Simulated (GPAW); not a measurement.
# Cost against accuracy in the optics of HgSe

Aim: to see which settings the spectrum of HgSe depends on, and what each costs.

Main program and level: GPAW 26.7.0; DFT, LDA, plane-wave PAW (GPAW data sets), scalar-relativistic, RPA, optical limit.

Report form: the programs' logs are mostly left out.

### 1. Starting point

It takes space group F-43m (No. 216, cubic). The conventional cell has a = 6.078 Å, b = 6.078 Å, c = 6.078 Å, α = 90.00°, β = 90.00°, γ = 90.00°. Hg has 4 Se at 2.63 Å nearest. Nearest to Se lie 4 Hg at 2.63 Å. Farther neighbours and most contacts between anions are not listed.

### 2. Ground state

First the ground state: is it a metal or has it a gap?

This step: DFT, LDA, plane-wave PAW (GPAW data sets), scalar-relativistic, ground state (GPAW 26.7.0).

Input file gs.py:

```python
from ase import Atoms
from ase.dft.bandgap import bandgap
from gpaw import GPAW, PW, FermiDirac

atoms = Atoms(['Hg', 'Se'],
              cell=[[0.000000000000, 3.039000000000, 3.039000000000],
                    [3.039000000000, 0.000000000000, 3.039000000000],
                    [3.039000000000, 3.039000000000, 0.000000000000]],
              scaled_positions=[[0.000000000000, 0.000000000000, 0.000000000000],
                                [0.750000000000, 0.750000000000, 0.750000000000]],
              pbc=[True, True, True])
atoms.calc = GPAW(mode=PW(400), xc='LDA', kpts={'size': (6, 6, 6), 'gamma': True},
                  occupations=FermiDirac(0.05), maxiter=150, txt='gs.txt')
print('energy (eV)', atoms.get_potential_energy())
print('Fermi level (eV)', atoms.calc.get_fermi_level())
print('valence electrons', atoms.calc.get_number_of_electrons())
print('gap (eV)', bandgap(atoms.calc, output=None)[0])
print('direct gap (eV)', bandgap(atoms.calc, direct=True, output=None)[0])
atoms.calc.write('gs.gpw')
```

Run with:

```console
$ OMP_NUM_THREADS=1 python gs.py
```

Elapsed: 5.6 s, on 1 thread of Arm Neoverse V1, shared host; peak memory 0.13 GiB.

Read-outs, printed or worked out from the files:

* energy: -6.228 eV
* Fermi energy: 4.185 eV
* electrons: 24

There are states at the Fermi level within the smearing, so the occupations stay smeared and the carriers get a Drude term.

### 3. Bands for the response

At the fixed density, many empty bands are solved on the mesh of the response, since the spectrum sums over them.

This step: DFT, LDA, plane-wave PAW (GPAW data sets), scalar-relativistic, bands at fixed density (GPAW 26.7.0).

Input file nscf.py:

```python
from ase.dft.bandgap import bandgap
from gpaw import GPAW, FermiDirac

calc = GPAW('gs.gpw').fixed_density(kpts={'size': (13, 13, 13), 'gamma': True}, nbands=47, convergence={'bands': 41},
                                    occupations=FermiDirac(0.05), txt='nscf.txt')
print('gap (eV)', bandgap(calc, output=None)[0])
print('direct gap (eV)', bandgap(calc, direct=True, output=None)[0])
print('top band over the Fermi level (eV)', min(calc.get_eigenvalues(kpt=k)[40] for k in range(len(calc.get_ibz_k_points()))) - calc.get_fermi_level())
calc.write('full.gpw', mode='all')
```

Run with:

```console
$ OMP_NUM_THREADS=1 python nscf.py
```

The job ended after 76 s (1 thread; peak memory 0.22 GiB).

### 4. Dielectric function, RPA

Local fields let the induced charge screen the field inside the cell, which as a rule lowers ε, most along directions where the density is uneven.

This step: DFT, LDA, plane-wave PAW (GPAW data sets), scalar-relativistic, RPA, optical limit (GPAW 26.7.0).

Input file df.py:

```python
from gpaw.response.df import DielectricFunction

df = DielectricFunction('full.gpw', frequencies={'type': 'nonlinear', 'domega0': 0.03, 'omega2': 8},
                        ecut=50,
                        eta=0.1,
                        nbands=41,
                        rate=0.05,
                        txt='df.txt')
for direction in ['x']:
    df.get_dielectric_function(xc='RPA', direction=direction, filename=f'df_{direction}.csv')
```

Run with:

```console
$ OMP_NUM_THREADS=1 python df.py
```

The job ended after 13 s (1 thread; peak memory 0.31 GiB).

This step gave:

- centre of weight of the strongest loss peak in the window: 16.13 eV

The Im ε, E ∥ x has structure finer than the step of the table below, so its rows give means over 0.5 eV, whole bins alone (the curve runs from 0.305 to 25.0 eV). Peaks (eV: height): 0.37: 11.5, 0.75: 6.83, 1.28: 8.56, 1.77: 10.8, 2.43: 10.1, 5.12: 8.80, 6.60: 6.02.

Sum at mesh points, not converged in k. Table of Im ε, E ∥ x by photon energy; means over each step:

| photon energy (eV) | Im ε, E ∥ x |
| --- | --- |
| 1.0 | 5.81 |
| 1.5 | 6.75 |
| 2.0 | 8.89 |
| 2.5 | 8.70 |
| 3.0 | 6.40 |
| 3.5 | 4.98 |
| 4.0 | 5.21 |
| 4.5 | 5.06 |
| 5.0 | 8.00 |
| 5.5 | 6.18 |
| 6.0 | 4.42 |
| 6.5 | 5.20 |
| 7.0 | 4.88 |
| 7.5 | 4.75 |
| 8.0 | 3.41 |
| 8.5 | 2.65 |
| 9.0 | 2.07 |
| 9.5 | 1.88 |
| 10.0 | 2.09 |
| 10.5 | 1.60 |
| 11.0 | 1.32 |
| 11.5 | 1.10 |
| 12.0 | 1.02 |
| 12.5 | 1.02 |
| 13.0 | 1.06 |
| 13.5 | 0.892 |
| 14.0 | 0.730 |
| 14.5 | 0.678 |
| 15.0 | 0.546 |
| 15.5 | 0.558 |
| 16.0 | 0.603 |
| 16.5 | 0.571 |
| 17.0 | 0.431 |
| 17.5 | 0.461 |
| 18.0 | 0.521 |
| 18.5 | 0.605 |
| 19.0 | 0.593 |
| 19.5 | 0.497 |
| 20.0 | 0.468 |
| 20.5 | 0.444 |
| 21.0 | 0.421 |
| 21.5 | 0.414 |
| 22.0 | 0.343 |
| 22.5 | 0.318 |
| 23.0 | 0.349 |
| 23.5 | 0.353 |
| 24.0 | 0.322 |
| 24.5 | 0.273 |

### 5. Carrier damping, 0.01 eV

The carriers' scattering rate is a typed number in the Drude term.

df.py, as its differences from that of step 4:

```diff
@@ -6,3 +6,3 @@
                         nbands=41,
-                        rate=0.05,
+                        rate=0.01,
                         txt='df.txt')
```

Run with:

```console
$ OMP_NUM_THREADS=1 python df.py
```

The job ended after 13 s (1 thread; peak memory 0.31 GiB).

The Im ε has structure finer than the step of the table below, so its rows give means over 0.5 eV, whole bins alone (the curve runs from 0.305 to 25.0 eV). Peaks (eV: height): base run 0.37: 11.5, 0.75: 6.83, 1.28: 8.56, 1.77: 10.8, 2.43: 10.1, 5.12: 8.80, 6.60: 6.02; carrier damping, 0.01 eV 0.37: 11.3, 0.75: 6.81, 1.28: 8.55, 1.77: 10.8, 2.43: 10.1, 5.12: 8.80, 6.60: 6.02.

The runs together. The Im ε by photon energy; means over each step:

| photon energy (eV) | base run | carrier damping, 0.01 eV |
| --- | --- | --- |
| 1.0 | 5.81 | 5.80 |
| 1.5 | 6.75 | 6.75 |
| 2.0 | 8.89 | 8.89 |
| 2.5 | 8.70 | 8.69 |
| 3.0 | 6.40 | 6.40 |
| 3.5 | 4.98 | 4.98 |
| 4.0 | 5.21 | 5.21 |
| 4.5 | 5.06 | 5.06 |
| 5.0 | 8.00 | 8.00 |
| 5.5 | 6.18 | 6.18 |
| 6.0 | 4.42 | 4.42 |
| 6.5 | 5.20 | 5.20 |
| 7.0 | 4.88 | 4.88 |
| 7.5 | 4.75 | 4.75 |
| 8.0 | 3.41 | 3.41 |
| 8.5 | 2.65 | 2.65 |
| 9.0 | 2.07 | 2.07 |
| 9.5 | 1.88 | 1.88 |
| 10.0 | 2.09 | 2.09 |
| 10.5 | 1.60 | 1.60 |
| 11.0 | 1.32 | 1.32 |
| 11.5 | 1.10 | 1.10 |
| 12.0 | 1.02 | 1.02 |
| 12.5 | 1.02 | 1.02 |
| 13.0 | 1.06 | 1.06 |
| 13.5 | 0.892 | 0.892 |
| 14.0 | 0.730 | 0.730 |
| 14.5 | 0.678 | 0.678 |
| 15.0 | 0.546 | 0.546 |
| 15.5 | 0.558 | 0.558 |
| 16.0 | 0.603 | 0.603 |
| 16.5 | 0.571 | 0.571 |
| 17.0 | 0.431 | 0.431 |
| 17.5 | 0.461 | 0.461 |
| 18.0 | 0.521 | 0.521 |
| 18.5 | 0.605 | 0.605 |
| 19.0 | 0.593 | 0.593 |
| 19.5 | 0.497 | 0.497 |
| 20.0 | 0.468 | 0.468 |
| 20.5 | 0.444 | 0.444 |
| 21.0 | 0.421 | 0.421 |
| 21.5 | 0.414 | 0.414 |
| 22.0 | 0.343 | 0.343 |
| 22.5 | 0.318 | 0.318 |
| 23.0 | 0.349 | 0.349 |
| 23.5 | 0.353 | 0.353 |
| 24.0 | 0.322 | 0.322 |
| 24.5 | 0.273 | 0.273 |

The centre of weight of the strongest loss peak stays at 16.1 eV, at about the same cost with the bands' step included (this step alone took 13 s, against 13 s).

### 6. Fewer bands

The geometry of step 4 again, with the band count changed.

How many empty bands does the window need?

df.py, as its differences from that of step 5:

```diff
@@ -5,4 +5,4 @@
                         eta=0.1,
-                        nbands=41,
-                        rate=0.01,
+                        nbands=21,
+                        rate=0.05,
                         txt='df.txt')
```

Run with:

```console
$ OMP_NUM_THREADS=1 python df.py
```

Elapsed: 8.5 s, on 1 thread; peak memory 0.3 GiB.

The runs together. Im ε against photon energy; read off at these points:

```
photon energy (eV)  base run  fewer bands
              0.37      11.4         11.3
              0.50      5.07         5.06
              1.00      5.72         5.70
              1.28      8.56         8.52
              1.50      4.89         4.87
              1.77      10.8         10.7
              2.00      8.28         8.22
              2.43      10.1         10.0
              2.50      9.35         9.28
              3.00      6.73         6.67
              3.50      4.49         4.43
              4.00      5.79         5.70
              4.50      5.01         4.87
              5.00      8.28         8.07
              5.12      8.80         8.61
              5.50      6.26         6.20
              6.00      4.64         4.55
              6.50      5.55         5.34
              7.00      4.54         4.50
              7.50      4.88         4.90
              8.00      3.38         3.48
              8.50      2.63         2.73
              9.00      2.11         2.18
              9.50      1.77         1.79
             10.00      2.15         2.23
             10.50      1.50         1.62
             11.00      1.24         1.37
             11.50      1.04            -
             12.00     0.945            -
             12.50     0.973            -
             13.00      1.09            -
             13.50     0.886            -
             14.00     0.713            -
             14.50     0.705            -
             15.00     0.527            -
             15.50     0.550            -
             16.00     0.618            -
             16.50     0.591            -
             17.00     0.427            -
             17.50     0.468            -
             18.00     0.514            -
             18.50     0.629            -
             19.00     0.618            -
             19.50     0.488            -
             20.00     0.467            -
             20.50     0.445            -
             21.00     0.405            -
             21.50     0.411            -
             22.00     0.333            -
             22.50     0.311            -
             23.00     0.357            -
             23.50     0.355            -
             24.00     0.322            -
             24.50     0.266            -
```

### 7. Coarser mesh, 8×8×8

The spectrum is a sum over the zone, so the mesh is the first thing to converge.

This step: DFT, LDA, plane-wave PAW (GPAW data sets), scalar-relativistic, bands at fixed density (GPAW 26.7.0).

nscf.py, as its differences from that of step 3:

```diff
@@ -3,3 +3,3 @@
 
-calc = GPAW('gs.gpw').fixed_density(kpts={'size': (13, 13, 13), 'gamma': True}, nbands=47, convergence={'bands': 41},
+calc = GPAW('gs.gpw').fixed_density(kpts={'size': (8, 8, 8), 'gamma': True}, nbands=47, convergence={'bands': 41},
                                     occupations=FermiDirac(0.05), txt='nscf.txt')
```

Run with:

```console
$ OMP_NUM_THREADS=1 python nscf.py
```

Elapsed: 27 s, on 1 thread; peak memory 0.17 GiB.

### 8. Dielectric function on the coarser mesh, 8×8×8

This step: DFT, LDA, plane-wave PAW (GPAW data sets), scalar-relativistic, RPA, optical limit (GPAW 26.7.0).

df.py, as its differences from that of step 6:

```diff
@@ -5,3 +5,3 @@
                         eta=0.1,
-                        nbands=21,
+                        nbands=41,
                         rate=0.05,
```

Run with:

```console
$ OMP_NUM_THREADS=1 python df.py
```

Elapsed: 6.8 s, on 1 thread; peak memory 0.3 GiB.

Read-outs, printed or worked out from the files:

```
centre of weight of the strongest loss peak in the window : 16.29 eV
```

The sum runs over mesh points 0.22 Å⁻¹ apart with no interpolation, so peaks are partly noise of the mesh, and the Drude plasma energy, a sum over the Fermi surface, isn't converged.

The Im ε has structure finer than the step of the table below, so its rows give means over 1 eV, whole bins alone (the curve runs from 0.305 to 25.0 eV). Peaks (eV: height): base run 0.4: 11.5, 0.7: 6.83, 1.3: 8.56, 1.8: 10.8, 2.4: 10.1, 5.1: 8.80, 6.6: 6.02; dielectric function on the coarser mesh, 8×8×8 0.7: 21.6, 1.5: 17.2, 1.9: 11.1, 2.3: 10.5, 3.0: 9.89, 4.2: 8.27, 5.0: 9.41.

The runs together. The Im ε by photon energy; means over each step:

```
photon energy (eV)  base run  dielectric function on the coarser mesh, 8×8×8
                 1      5.99                                            9.13
                 2      8.45                                            9.04
                 3      6.47                                            6.47
                 4      4.73                                            5.21
                 5      7.39                                            6.70
                 6      4.60                                            4.90
                 7      5.17                                            5.05
                 8      3.52                                            3.45
                 9      2.09                                            2.13
                10      1.96                                            1.95
                11      1.32                                            1.30
                12      1.04                                            1.08
                13      1.02                                            1.02
                14     0.751                                           0.732
                15     0.571                                           0.605
                16     0.593                                           0.575
                17     0.460                                           0.454
                18     0.531                                           0.546
                19     0.577                                           0.579
                20     0.467                                           0.451
                21     0.430                                           0.437
                22     0.351                                           0.364
                23     0.342                                           0.326
                24     0.321                                           0.318
```

The centre of weight of the strongest loss peak goes from 16.1 to 16.3 eV, in 38 % of the base run's time with the bands' step included (this step alone took 6.8 s, against 13 s).

### 9. Results

| Item | Value |
| --- | --- |
| centre of weight of the strongest loss peak in the window, first axis | 16.1 eV |

What this shows: The centre of weight of the loss peak changes by under 1 % in “dielectric function on the coarser mesh, 8×8×8” and “carrier damping, 0.01 eV”. The carriers' damping of 0.05 eV is typed, not computed; it shapes the response at the lowest energies. Spin-orbit coupling is left out although heavy atoms are present. In this version of GPAW the matrix elements of the optical limit are incomplete, which can lower ε − 1 by up to a tenth where first-row anions or d states rule, and shift it by more in d metals. GPAW's carrier term has the form −ωp²/(ω + i·rate)², which damps like twice the rate and fails at low energy, so the curves leave the lowest energies out. In the base run the sum runs over mesh points 0.14 Å⁻¹ apart with no interpolation, so peaks are partly noise of the mesh, and the Drude plasma energy, a sum over the Fermi surface, isn't converged.

[Machine, clock and banner lines and Python warnings are left out of the logs.]

[Logs are printed without paths, hosts, clocks, repeated set-up lines and the standing remarks that a program may print on its own settings, such as how far it seeks lower states.]

[Hosts, paths, dates, database ids (printed as entryN), source tags and the programs' standing remarks are cut or masked in the printed files.]
